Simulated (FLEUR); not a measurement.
# Collinear magnetic orders of FeS2 (Marcasite) with FLEUR, part 2 of 2

Does FeS2 (Marcasite) prefer parallel or opposed moments?

FLEUR MaX-R8.1; PBE with U = 4.5 eV on Fe d; all-electron FLAPW, Dirac cores, scalar-relativistic bands.

So far. Step 2 (Run 1 (ferro ++)): After 41 cycles the largest moment stands at 2.17 μB. Step 3 (Run 2 (antiferro +-)): It lies 65.7 meV a seeded atom over the first start, and its largest moment is 2.59 μB against 2.17 μB.

The database entry behind the starting cell differs from later determinations by our own check (an axis about 0.6 % short against later determinations), so it need not match the best structure at ambient conditions.

### Step 6. Run 5 (no spin polarisation)

A spinless run shows what the cell costs with no moments; under a U that can hold a penalty on part-filled orbitals beside the lost exchange.

The k list default-1 (kpts.xml, not shown) is a Γ-centred 6×4×8 mesh.

The input, inp.xml:

```
<?xml version="1.0" encoding="UTF-8" standalone="no"?>
<fleurInput fleurInputVersion="0.39">
   <comment>
      FeS2
   </comment>
   <calculationSetup>
      <cutoffs Kmax="4.4" Gmax="13.2" GmaxXC="13.2" numbands="0"/>
      <scfLoop itmax="120" minDistance="0.0001" maxIterBroyd="15" imix="Anderson" alpha="0.05" precondParam="0.0" spinf="2.0" sdNocoIR="T"/>
      <coreElectrons ctail="T" frcor="F" kcrel="0" coretail_lmax="0"/>
      <xcFunctional name="pbe" relativisticCorrections="F"/>
      <magnetism jspins="1"/>
      <soc l_soc="F" theta="0.0" phi="0.0" spav="F"/>
      <expertModes spex="0" secvar="F"/>
      <geometryOptimization l_f="F" forcealpha="1.0" forcemix="BFGS" epsdisp="0.00001" epsforce="0.00001"/>
      <ldaU l_linMix="F" mixParam="0.05" spinf="1.0"/>
   </calculationSetup>
   <cell>
      <bzIntegration valenceElectrons="56.0" mode="hist" fermiSmearingEnergy="0.00183747">
         <kPointListSelection listName="default-1"/>
         <xi:include xmlns:xi="http://www.w3.org/2001/XInclude" href="kpts.xml"> </xi:include>
      </bzIntegration>
      <xi:include xmlns:xi="http://www.w3.org/2001/XInclude" href="sym.xml"> </xi:include>
      <bulkLattice scale="1.0">
         <bravaisMatrix>
            <row-1>    8.3903839932240007     0.0000000000000000     0.0000000000000000</row-1>
            <row-2>    0.0000000000000000    10.1856238115939988     0.0000000000000000</row-2>
            <row-3>    0.0000000000000000     0.0000000000000000     6.3683770399019997</row-3>
         </bravaisMatrix>
      </bulkLattice>
   </cell>
   <atomSpecies>
      <species name="Iron (Fe)" element="Fe" atomicNumber="26">
         <mtSphere radius="2.47" gridPoints="817" logIncrement="0.015"/>
         <atomicCutoffs lmax="10" lnonsphr="8"/>
         <electronConfig flipSpins="F">
            <coreConfig>(1s1/2) (2s1/2) (2p1/2) (2p3/2)</coreConfig>
            <valenceConfig>(3s1/2) (3p1/2) (3p3/2) (4s1/2) (3d3/2) (3d5/2)</valenceConfig>
            <stateOccupation state="(3d3/2)" spinUp="1.200000" spinDown="1.200000"/>
            <stateOccupation state="(3d5/2)" spinUp="1.800000" spinDown="1.800000"/>
         </electronConfig>
         <energyParameters s="4" p="4" d="3" f="4"/>
         <ldaU l="2" U="4.5" J="0.0" l_amf="F"/>
         <lo type="SCLO" l="0" n="3" eDeriv="0"/>
         <lo type="SCLO" l="1" n="3" eDeriv="0"/>
      </species>
      <species name="Sulfur (S)" element="S" atomicNumber="16">
         <mtSphere radius="1.61" gridPoints="533" logIncrement="0.021"/>
         <atomicCutoffs lmax="6" lnonsphr="4"/>
         <electronConfig flipSpins="F">
            <coreConfig>(1s1/2) (2s1/2) (2p1/2) (2p3/2)</coreConfig>
            <valenceConfig>(3s1/2) (3p1/2) (3p3/2)</valenceConfig>
            <stateOccupation state="(3p1/2)" spinUp="0.666667" spinDown="0.666667"/>
            <stateOccupation state="(3p3/2)" spinUp="1.333333" spinDown="1.333333"/>
         </electronConfig>
         <energyParameters s="3" p="3" d="3" f="4"/>
      </species>
   </atomSpecies>
   <atomGroups>
      <atomGroup species="Iron (Fe)">
         <relPos label="                   1">.0000000000 .0000000000 .0000000000</relPos>
         <relPos label="                   2">1.000/2.000 1.000/2.000 1.000/2.000</relPos>
         <force calculate="T" relaxXYZ="TTT"/>
      </atomGroup>
      <atomGroup species="Sulfur (S)">
         <relPos label="                   3">.2030000000 3.000/8.000 .0000000000</relPos>
         <relPos label="                   4">.2970000000 -1.000/8.000 1.000/2.000</relPos>
         <relPos label="                   5">-.2030000000 -3.000/8.000 .0000000000</relPos>
         <relPos label="                   6">-.2970000000 1.000/8.000 1.000/2.000</relPos>
         <force calculate="T" relaxXYZ="TTT"/>
      </atomGroup>
   </atomGroups>
   <output dos="F" band="F" slice="F">
      <bandDOS minEnergy="-.5*Htr" maxEnergy="0.5*Htr" sigma="0.015" storeEVData="T"/>
      <plotting iplot="0" polar="F">
         <plot TwoD="T" vec1="  1.0  0.0  0.0" vec2="  0.0  1.0  0.0" vec3="  0.0  0.0  1.0" zero="  0.0  0.0  0.0" file="plot"/>
      </plotting>
      <moessbauerParams electricFieldGradient="F" isomerShift="F" coreHyperfine="F" valenceHyperfine="F"/>
   </output>
</fleurInput>
```

The input, crystal.txt:

```
FeS2
&input film=F cartesian=F /
4.44000000000  0.00000000000  0.00000000000
0.00000000000  5.39000000000  0.00000000000
0.00000000000  0.00000000000  3.37000000000
1.8897261246
1.0 1.0 1.0

6
26 0.00000000000  0.00000000000  0.00000000000
26 0.50000000000  0.50000000000  0.50000000000
16 0.20300000000  0.37500000000  0.00000000000
16 0.29700000000  0.87500000000  0.50000000000
16 0.79700000000  0.62500000000  0.00000000000
16 0.70300000000  0.12500000000  0.50000000000

&kpt div1=6 div2=4 div3=8 gamma=T /
```

Run with:

```console
OMP_NUM_THREADS=1 inpgen -f crystal.txt > inpgen.log  # inp.xml is then edited as shown
OMP_NUM_THREADS=1 mpirun -n 4 fleur_MPI > fleur.log
```

It took 1.7 min on 4 MPI ranks of Arm Neoverse V1, shared host; peak memory 0.32 GiB; 6.9 min of CPU time.

Numbers from this step:

| Item | Value |
| --- | --- |
| free energy | -112715.2208 eV |
| program's band gap on this mesh (in a metal only a level spacing) | 1.343 eV |
| final state | non-magnetic (no spin polarisation) |

It lies 333 meV a seeded atom under the first start (under a U so large a difference can come mostly from another filling of the orbitals).

### Step 7. Energies of the orders

Free energies are divided by the number of seeded atoms, so that cells of unlike size compare. Wavevectors q in the names are fractions of the primitive cell's reciprocal vectors.

Orders:

| start | final state | typed order kept | energy over the lowest (meV a seeded atom) | largest sphere moment (μB) | net moment (μB a primitive cell) | mesh matched | CPU time (s) |
| --- | --- | --- | --- | --- | --- | --- | --- |
| ferro ++ | ferromagnetic | yes | 332.9 | 2.169 | 3.991 | yes | 1504 |
| antiferro +- | antiferromagnetic | yes | 398.5 | 2.586 | 6.95e-4 | yes | 3511 |
| no spin polarisation | non-magnetic | - | 0 | 0 | 0 | yes | 412.9 |

Eigenvalues of the occupation matrices of the first corrected atom:

| start | majority spin | minority spin |
| --- | --- | --- |
| ferro ++ | 0.94 0.90 0.89 0.88 0.74 | 0.81 0.77 0.31 0.28 0.05 |
| antiferro +- | 0.94 0.92 0.91 0.90 0.85 | 0.77 0.51 0.31 0.31 0.08 |

### Step 8. Summary of results

```yaml
moments_largest_by_run: 2.17, 2.59, 0 μB
spread_of_the_energies: 399 meV a seeded atom
```

What this shows: The lowest run carries no moments; the runs that keep them are states of higher spin and lie above it. Their differences are no exchange energies.

[Logs and program files are shortened in this print: banners, set-up blocks, solver, clock and traceback lines can be left out without a mark of their own.]

[Logs are printed without paths, hosts, clocks, repeated set-up lines and the standing remarks that a program may print on its own settings, such as how far it seeks lower states.]

[Hosts, paths, dates, database ids (printed as entryN), source tags and the programs' standing remarks are cut or masked in the printed files.]

[Where a cell is said to come from a database of computed structures, the database is the Materials Project.]
